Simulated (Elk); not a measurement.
**How TlBr absorbs and reflects light**

Wanted: where TlBr starts to absorb, how strongly, and its refractive index.

Method: DFT, LDA, all-electron APW+lo, Dirac cores, scalar-relativistic bands, independent-particle optical response without local fields, in Elk 11.2.3 (patched build).

## Step 1: The starting structure

It takes space group Pm-3m (No. 221, cubic). The conventional cell has a = 3.980 Å, b = 3.980 Å, c = 3.980 Å, α = 90.00°, β = 90.00°, γ = 90.00°. Tl has 8 Br at 3.45 Å nearest. Nearest to Br lie 8 Tl at 3.45 Å. Farther neighbours and most contacts between anions are not listed.

As a file:

```cif
data_structure
_symmetry_space_group_name_H-M 'Pm-3m'
_symmetry_Int_Tables_number 221
_cell_length_a 3.9800
_cell_length_b 3.9800
_cell_length_c 3.9800
_cell_angle_alpha 90.000
_cell_angle_beta 90.000
_cell_angle_gamma 90.000
_cell_volume 63.04
loop_
_atom_site_label
_atom_site_type_symbol
_atom_site_symmetry_multiplicity
_atom_site_Wyckoff_symbol
_atom_site_fract_x
_atom_site_fract_y
_atom_site_fract_z
_atom_site_occupancy
Tl1 Tl 1 a 0.00000 0.00000 0.00000 1
Br1 Br 1 b 0.50000 0.50000 0.50000 1
```

## Step 2: Ground state

First the ground state: is it a metal or has it a gap?

This step: DFT, LDA, all-electron APW+lo, Dirac cores, scalar-relativistic bands, ground state (Elk 11.2.3 (patched build)).

elk.in

```
tasks
  0
  120

xctype
  3

nempty
  12

lorbcnd
  .true.

rgkmax
  7.0

swidth
  0.0018375

maxscl
  100

epsengy
  1e-05

sppath
  './'

avec
  7.521109976011 0.000000000000 0.000000000000
  0.000000000000 7.521109976011 0.000000000000
  0.000000000000 0.000000000000 7.521109976011

atoms
  2
  'Tl.in'
  1
  0.000000000000 0.000000000000 0.000000000000   0.000 0.000 0.000
  'Br.in'
  1
  0.500000000000 0.500000000000 0.500000000000   0.000 0.000 0.000

ngridk
  8 8 8
```

Command:

```console
$ OMP_NUM_THREADS=4 elk
```

Log:

```text
┌─────────────────────────┐
│ Elk code version 11.2.3 │
└─────────────────────────┘

All units are atomic (Hartree, Bohr, etc.)

┌─────────────────────────────────────────────────┐
│ Ground-state run starting from atomic densities │
└─────────────────────────────────────────────────┘

Lattice vectors :
   7.521109976       0.000000000       0.000000000
   0.000000000       7.521109976       0.000000000
   0.000000000       0.000000000       7.521109976

Reciprocal lattice vectors :
  0.8354066524       0.000000000       0.000000000
   0.000000000      0.8354066524       0.000000000
   0.000000000       0.000000000      0.8354066524

Unit cell volume      :    425.4473446
Brillouin zone volume :   0.5830338739

Muffin-tin inner radius fraction :   0.1000000000E-01

Nuclei treated as point charges

Species : 1 (Tl)
 parameters loaded from : Tl.in
 name : thallium
 nuclear charge    :   -81.00000000
 electronic charge :    81.00000000
 atomic mass :    372567.9643
 muffin-tin radius :    2.800000000
 number of radial points in muffin-tin :    697
 inner part over the whole radius :   0.9778417117E-02
 number on inner part of muffin-tin    :    500
 approximate nuclear radius :   0.1043008296E-03
 number of mesh points to nuclear radius :    263
 atomic positions (lattice), magnetic fields (Cartesian) :
  1 :   0.00000000  0.00000000  0.00000000    0.00000000  0.00000000  0.00000000

Species : 2 (Br)
 parameters loaded from : Br.in
 name : bromine
 nuclear charge    :   -35.00000000
 electronic charge :    35.00000000
 atomic mass :    145656.0816
 muffin-tin radius :    2.400000000
 number of radial points in muffin-tin :    497
 inner part over the whole radius :   0.9934012010E-02
 number on inner part of muffin-tin    :    352
 approximate nuclear radius :   0.7858070945E-04
 number of mesh points to nuclear radius :    172
 atomic positions (lattice), magnetic fields (Cartesian) :
  1 :   0.50000000  0.50000000  0.50000000    0.00000000  0.00000000  0.00000000

Total number of atoms per unit cell :    2
Total muffin-tin volume :    149.8581584
 ratio of muffin-tin to unit cell volume :   0.3522366758

Spin treatment :
 spin-unpolarised

Number of Bravais lattice symmetries :   48
Number of crystal symmetries         :   48
Crystal has inversion symmetry
Real symmetric eigensolver will be used

k-point grid :      8     8     8
k-point offset :    0.000000000       0.000000000       0.000000000
k-point set is reduced with full crystal symmetry group
Total number of k-points :       35

Muffin-tin radius times maximum |G+k| :    7.000000000
 using average radius
Maximum |G+k| for APW functions       :    2.692307692
Maximum (1/2)|G+k|²                   :    3.624260355
Maximum |G| for potential and density :    12.00000000
Constant for pseudocharge density :    8
 order of it for each species :   15  15
 order of it for pair densities of each species (exact exchange by exxq0 0: 15) :   11   8
Radial integration step length :    1

G-vector grid sizes :     30    30    30
Number of G-vectors :    12533

Maximum angular momentum used for
 APW functions            :    8
 outer part of muffin-tin :    6
 inner part of muffin-tin :    2

Total nuclear charge    :   -116.0000000
Total core charge       :    80.00000000
Total valence charge    :    36.00000000
Total excess charge     :    0.000000000
Total electronic charge :    116.0000000

Effective Wigner radius, rₛ :   0.9566793643

Number of empty states         :     24
Total number of valence states :     43
Total number of core states    :     80

Conduction state local-orbitals added automatically
Third-order local-orbitals added for an l without core states : F
Total number of local-orbitals :    130

Exchange-correlation functional :      3     0     0
 Perdew-Wang/Ceperley-Alder, Phys. Rev. B 45, 13244 (1992)
 gradient requirement :    0
 local density approximation (LDA)

Smearing type :    3
 Fermi-Dirac
Smearing width :   0.1837500000E-02
Effective electronic temperature (K) :    580.2366081

Mixing type :    3
 Broyden mixing, J. Phys. A: Math. Gen. 17, L317 (1984)

Kohn-Sham potential initialised from atomic data

┌──────────────────────────────┐
│ Self-consistent loop started │
└──────────────────────────────┘

┌─────────────────┐
│ Loop number : 1 │
└─────────────────┘

Energies :
 Fermi                       :    -0.14187032938670E-01
 sum of occupied eigenvalues :     -14048.043728617
 electron kinetic            :      26161.100562727
 core electron kinetic       :      25692.598718746
 Coulomb                     :     -48582.662757546
 Coulomb potential           :     -39594.438239484
 nuclear-nuclear             :     -1770.8938715836
 electron-nuclear            :     -54056.147754044
 Hartree                     :      7244.3788680816
 Madelung                    :     -28785.443637803
 xc potential                :     -614.70605185905
 exchange                    :     -448.07408811197
 correlation                 :     -11.684029575528
 electron entropic           :    -0.36609274395285E-11
 total energy                :     -22881.320312506

Density of states at Fermi energy :   0.5486024485E-07
 (states/Hartree/unit cell)

Estimated indirect band gap :   0.7845627740E-01
 from k-point 5 to k-point 5
Estimated direct band gap   :   0.7845627740E-01
 at k-point 5

Charges :
 core                        :    80.00000000
 valence                     :    36.00000000
 interstitial                :    3.077314586
 muffin-tins (core leakage)
  species : 1 (Tl)
   atom 1                    :    79.26582909     (  0.3112769376E-04)
  species : 2 (Br)
   atom 1                    :    33.65685632     (  0.1710396623E-04)
 total in muffin-tins        :    112.9226854
 total calculated charge     :    116.0000302
 total charge                :    116.0000000
 error                       :   0.3020903266E-04

┌─────────────────┐
│ Loop number : 2 │
└─────────────────┘

Energies :
 Fermi                       :    -0.13043394613133E-01
 sum of occupied eigenvalues :     -14048.000525859
 electron kinetic            :      26160.265322753
 core electron kinetic       :      25692.168429533
 Coulomb                     :     -48582.712873795
 Coulomb potential           :     -39594.392333799
 nuclear-nuclear             :     -1770.8938715836
 electron-nuclear            :     -54056.291619170
 Hartree                     :      7244.4726169585
 Madelung                    :     -28785.516706896
 xc potential                :     -613.87351481235
 exchange                    :     -448.07477166365
 correlation                 :     -11.684005282896
 electron entropic           :    -0.36670520349292E-11
 total energy                :     -22882.206327989

Density of states at Fermi energy :   0.5494478556E-07
 (states/Hartree/unit cell)

Estimated indirect band gap :   0.7814495932E-01
 from k-point 5 to k-point 5
Estimated direct band gap   :   0.7814495932E-01
 at k-point 5

Charges :
 core                        :    80.00000000
 valence                     :    36.00000000
 interstitial                :    3.079570423
 muffin-tins (core leakage)
  species : 1 (Tl)
   atom 1                    :    79.26814569     (  0.3109410303E-04)
  species : 2 (Br)
   atom 1                    :    33.65228389     (  0.1711482221E-04)
 total in muffin-tins        :    112.9204296
 total calculated charge     :    116.0000302
 total charge                :    116.0000000
 error                       :   0.3019987888E-04

RMS change in Kohn-Sham potential (target) :   0.1367056426     (  0.1000000000E-05)
Absolute change in total energy (target)   :   0.8860154824     (  0.1000000000E-04)

[... 13 loops left out ...]

┌──────────────────┐
│ Loop number : 16 │
└──────────────────┘

Energies :
 Fermi                       :     0.98323379115608E-01
 sum of occupied eigenvalues :     -14039.220370735
 electron kinetic            :      26163.714678100
 core electron kinetic       :      25694.235233370
 Coulomb                     :     -48584.900367753
 Coulomb potential           :     -39592.735230603
 nuclear-nuclear             :     -1770.8938715836
 electron-nuclear            :     -54062.244922539
 Hartree                     :      7248.2384263695
 Madelung                    :     -28788.532752451
 xc potential                :     -610.19981823205
 exchange                    :     -448.10207012300
 correlation                 :     -11.682752549317
 electron entropic           :    -0.45211565387694E-10
 total energy                :     -22880.970512325

Density of states at Fermi energy :   0.7440370333E-06
 (states/Hartree/unit cell)

Estimated indirect band gap :   0.6140282005E-01
 from k-point 5 to k-point 5
Estimated direct band gap   :   0.6140282005E-01
 at k-point 5

Charges :
 core                        :    80.00000000
 valence                     :    36.00000000
 interstitial                :    3.182949414
 muffin-tins (core leakage)
  species : 1 (Tl)
   atom 1                    :    79.38703266     (  0.2965826341E-04)
  species : 2 (Br)
   atom 1                    :    33.43001793     (  0.1703936476E-04)
 total in muffin-tins        :    112.8170506
 total calculated charge     :    116.0000302
 total charge                :    116.0000000
 error                       :   0.3017199197E-04

RMS change in Kohn-Sham potential (target) :   0.1368112377E-07 (  0.1000000000E-05)
Absolute change in total energy (target)   :   0.6033675163E-05 (  0.1000000000E-04)

Convergence targets achieved

┌──────────────────┐
│ Loop number : 17 │
└──────────────────┘

Energies :
 Fermi                       :     0.98323370989246E-01
 sum of occupied eigenvalues :     -14039.220371979
 electron kinetic            :      26163.714676994
 core electron kinetic       :      25694.235232760
 Coulomb                     :     -48584.900367290
 Coulomb potential           :     -39592.735230164
 nuclear-nuclear             :     -1770.8938715836
 electron-nuclear            :     -54062.244922095
 Hartree                     :      7248.2384263881
 Madelung                    :     -28788.532752208
 xc potential                :     -610.19981880821
 exchange                    :     -448.10207012078
 correlation                 :     -11.682752549609
 electron entropic           :    -0.45211583024756E-10
 total energy                :     -22880.970512967

Density of states at Fermi energy :   0.7440373329E-06
 (states/Hartree/unit cell)

Estimated indirect band gap :   0.6140281860E-01
 from k-point 5 to k-point 5
Estimated direct band gap   :   0.6140281860E-01
 at k-point 5

Charges :
 core                        :    80.00000000
 valence                     :    36.00000000
 interstitial                :    3.182949398
 muffin-tins (core leakage)
  species : 1 (Tl)
   atom 1                    :    79.38703267     (  0.2965826661E-04)
  species : 2 (Br)
   atom 1                    :    33.43001793     (  0.1703936529E-04)
 total in muffin-tins        :    112.8170506
 total calculated charge     :    116.0000302
 total charge                :    116.0000000
 error                       :   0.3017199002E-04

┌──────────────────────────────┐
│ Self-consistent loop stopped │
└──────────────────────────────┘

Wrote STATE.OUT
```

The job ended after 60 s (4 threads of Intel Xeon at 2.50GHz (Skylake/Cascade Lake), shared host; peak memory 0.1 GiB; 55 s of CPU time).

Numbers from this step:

| Quantity | Value |
| --- | --- |
| total energy | -22881 Ha |
| Fermi energy | 2.676 eV |
| DOS at the Fermi level | 2.73e-8 states/eV/cell |
| gap on the k-mesh | 1.671 eV |
| direct gap on the mesh | 1.671 eV |

There is a gap, 1.67 eV on this mesh (points off the mesh can give less), so no carriers' term is needed.

## Step 3: Independent particles

The spectrum is a sum over vertical transitions between filled and empty bands at the fixed density, so many empty bands are needed.

This step: DFT, LDA, all-electron APW+lo, Dirac cores, scalar-relativistic bands, independent-particle optical response without local fields (Elk 11.2.3 (patched build)).

Edit elk.in of step 2 so:

```diff
@@ -1,4 +1,6 @@
 tasks
-  0
-  120
+  121
+
+optcomp
+  1 1
 
@@ -17,9 +19,7 @@
 swidth
-  0.0018375
+  0.0055124
 
-maxscl
-  100
-
-epsengy
-  1e-05
+wplot
+  400 100 0
+  0.0 0.58799
```

Command:

```console
$ OMP_NUM_THREADS=4 elk
```

Log:

```text
┌─────────────────────────────────┐
│ Elk code version 11.2.3 started │
└─────────────────────────────────┘

┌────────────────────┐
│ Current task : 121 │
└────────────────────┘

Info(dielectric):
 dielectric tensor written to EPSILON_ij.OUT
 optical conductivity written to SIGMA_ij.OUT
 for components
  i = 1, j = 1

┌──────────────────┐
│ Elk code stopped │
└──────────────────┘
```

Run time: 4.2 s. Hardware: 4 threads; peak memory 0.04 GiB; 7.7 s of CPU time.

Numbers from this step:

```
electronic dielectric constant ε∞, mean over x, y and z (by symmetry where fewer were run) : 6.953
main peak of Im epsilon, first axis                                                        : 4.699 eV
```

Values under the direct gap are tails of Lorentzian lines. The Im ε, E ∥ x by photon energy; read off at these points:

photon energy (eV), Im ε, E ∥ x and a bar:
```
     0.00        0.0 
     0.50        0.1 
     1.00        0.1 
     1.50        0.5 #
     2.00        0.6 #
     2.50        2.4 ######
     3.00        5.1 ############
     3.50        4.9 ###########
     4.00        9.3 ######################
     4.50       11.3 ###########################
     4.68       12.8 ##############################
     5.00        8.9 #####################
     5.50        7.4 #################
     6.00        4.9 ############
     6.50        4.2 ##########
     7.00        3.8 #########
     7.50        2.7 ######
     8.00        1.9 #####
     8.32        3.4 ########
     8.50        3.0 #######
     9.00        3.0 #######
     9.50        2.9 #######
    10.00        2.2 #####
    10.50        1.3 ###
    11.00        1.5 ###
    11.50        1.4 ###
    12.00        1.5 ####
    12.50        1.4 ###
    13.00        1.6 ####
    13.50        1.7 ####
    14.00        1.1 ###
    14.50        1.3 ###
    15.00        1.1 ###
    15.50        1.2 ###
```

Table of Re ε, E ∥ x by photon energy:

```
photon energy (eV)  Re ε, E ∥ x
               0.0         6.95
               0.5         7.04
               1.0         7.33
               1.5         8.02
               2.0         8.28
               2.5         9.33
               3.0         9.03
               3.5         8.53
               4.0         11.4
               4.5         5.27
               5.0        0.733
               5.5        -2.05
               6.0       -0.783
               6.5       -0.807
               7.0        -1.26
               7.5        -1.13
               8.0        0.762
               8.5        0.159
               9.0       -0.206
               9.5       -0.767
              10.0       -0.392
              10.5       -0.615
              11.0        0.186
              11.5        0.248
              12.0        0.189
              12.5        0.376
              13.0        0.632
              13.5      -0.0339
              14.0       -0.101
              14.5        0.151
              15.0        0.159
              15.5       0.0813
```

The refractive index n and extinction k by photon energy:

```
photon energy (eV)      n       k
               0.0   2.64       0
               0.5   2.65  0.0101
               1.0   2.71  0.0253
               1.5   2.83  0.0955
               2.0   2.88   0.103
               2.5   3.08   0.387
               3.0   3.11   0.815
               3.5   3.03   0.807
               4.0   3.61    1.29
               4.5   2.98    1.90
               5.0   2.20    2.03
               5.5   1.68    2.21
               6.0   1.45    1.70
               6.5   1.31    1.59
               7.0   1.17    1.62
               7.5  0.952    1.43
               8.0   1.19   0.811
               8.5   1.26    1.19
               9.0   1.19    1.27
               9.5   1.05    1.37
              10.0  0.965    1.15
              10.5  0.646    1.02
              11.0  0.912   0.803
              11.5  0.923   0.776
              12.0  0.921   0.812
              12.5  0.954   0.732
              13.0   1.09   0.739
              13.5  0.916   0.935
              14.0  0.725   0.792
              14.5  0.865   0.773
              15.0  0.790   0.682
              15.5  0.798   0.746
```

The loss function −Im 1/ε at q → 0, E ∥ x has structure finer than the step of the table below, so its rows give means over 0.5 eV, whole bins alone (the curve runs from 0 to 16.0 eV). Peaks (eV: height): 7.84: 0.601, 10.76: 1.00, 12.20: 0.759, 14.12: 0.908, 14.88: 0.944.

Values under the direct gap are tails of Lorentzian lines. The loss function −Im 1/ε at q → 0, E ∥ x by energy loss; means over each step:

```csv
energy loss (eV),"loss function −Im 1/ε at q → 0, E ∥ x"
0.5,0.00110
1.0,0.00263
1.5,0.00957
2.0,0.0102
2.5,0.0217
3.0,0.0389
3.5,0.0469
4.0,0.0454
4.5,0.0713
5.0,0.103
5.5,0.126
6.0,0.186
6.5,0.219
7.0,0.239
7.5,0.347
8.0,0.451
8.5,0.317
9.0,0.343
9.5,0.350
10.0,0.436
10.5,0.673
11.0,0.755
11.5,0.669
12.0,0.686
12.5,0.692
13.0,0.562
13.5,0.589
14.0,0.817
14.5,0.777
15.0,0.889
15.5,0.818
```

The reflectivity at normal incidence, E ∥ x has structure finer than the step of the table below, so its rows give means over 0.5 eV, whole bins alone (the curve runs from 0 to 16.0 eV). Peaks (eV: height): 4.80: 44.0, 5.44: 45.0, 6.88: 37.4, 9.56: 31.8, 10.32: 34.0, 13.88: 21.6, 14.72: 18.1.

Table of reflectivity at normal incidence, E ∥ x by photon energy; means over each step:

photon energy (eV), reflectivity at normal incidence, E ∥ x (%) and a bar from the least value:
```
      0.5       20.5 ########
      1.0       21.3 #########
      1.5       22.6 ##########
      2.0       23.7 ###########
      2.5       26.7 ##############
      3.0       29.0 #################
      3.5       28.8 ################
      4.0       36.2 ########################
      4.5       40.0 ###########################
      5.0       40.4 ############################
      5.5       42.8 ##############################
      6.0       36.4 ########################
      6.5       33.5 #####################
      7.0       35.8 #######################
      7.5       32.9 ####################
      8.0       16.4 ####
      8.5       22.7 ##########
      9.0       24.4 ############
      9.5       28.9 ################
     10.0       28.0 ################
     10.5       29.6 #################
     11.0       14.7 ###
     11.5       14.0 ##
     12.0       14.9 ###
     12.5       12.0 
     13.0       12.3 
     13.5       18.9 #######
     14.0       18.5 ######
     14.5       15.4 ###
     15.0       14.8 ###
     15.5       15.5 ###
```

Optical constants at common wavelengths, from n + ik = √ε:

```
wavelength (nm)     n      k  R (%)     1/α
           1064  2.74  0.034   21.6  2.5 µm
            633  2.86  0.103   23.2  491 nm
            450  3.21  0.391   28.2   92 nm
            405  3.04  0.752   28.0   43 nm
            308  3.59  1.369   37.4   18 nm
            248  2.20  2.030   38.7  9.7 nm
            193  1.32  1.655   35.0  9.3 nm
```

Below the direct gap, k and the depth come from the tails of the Lorentzian lines, not from transitions.

## Step 4: Outcome

```
electronic dielectric constant ε∞, mean over x, y and z (by symmetry where fewer were run) (independent particles) : 6.95
main peak of Im epsilon, first axis                                                                                : 4.70 eV
```

What this shows: At this level (LDA, independent particles) TlBr has ε∞ = 6.95 and n = 2.68 at 1550 nm, and Im ε peaks at 4.7 eV. On the mesh the gap is 1.67 eV and the least direct gap 1.67 eV. Distinct maxima of Im ε, read by a parabola through the highest points, lie at 3.33 eV (5.2), 4.26 eV (12), 4.70 eV (13) and 5.30 eV (9.7). Excitons and phonon-assisted transitions are missing, and so are local fields; LDA gaps are as a rule too small, which pulls the onset down and ε∞ up, while the missing spin-orbit coupling works the other way with such heavy atoms. Spin-orbit coupling is left out although heavy atoms are present. The sum runs over mesh points, so small or evenly spaced maxima can still be ripples of the mesh.

[Machine, clock and banner lines and Python warnings are left out of the logs.]

[Logs are printed without paths, hosts, clocks, repeated set-up lines and the standing remarks that a program may print on its own settings, such as how far it seeks lower states.]

[Hosts, paths, dates, database ids (printed as entryN), source tags and the programs' standing remarks are cut or masked in the printed files.]
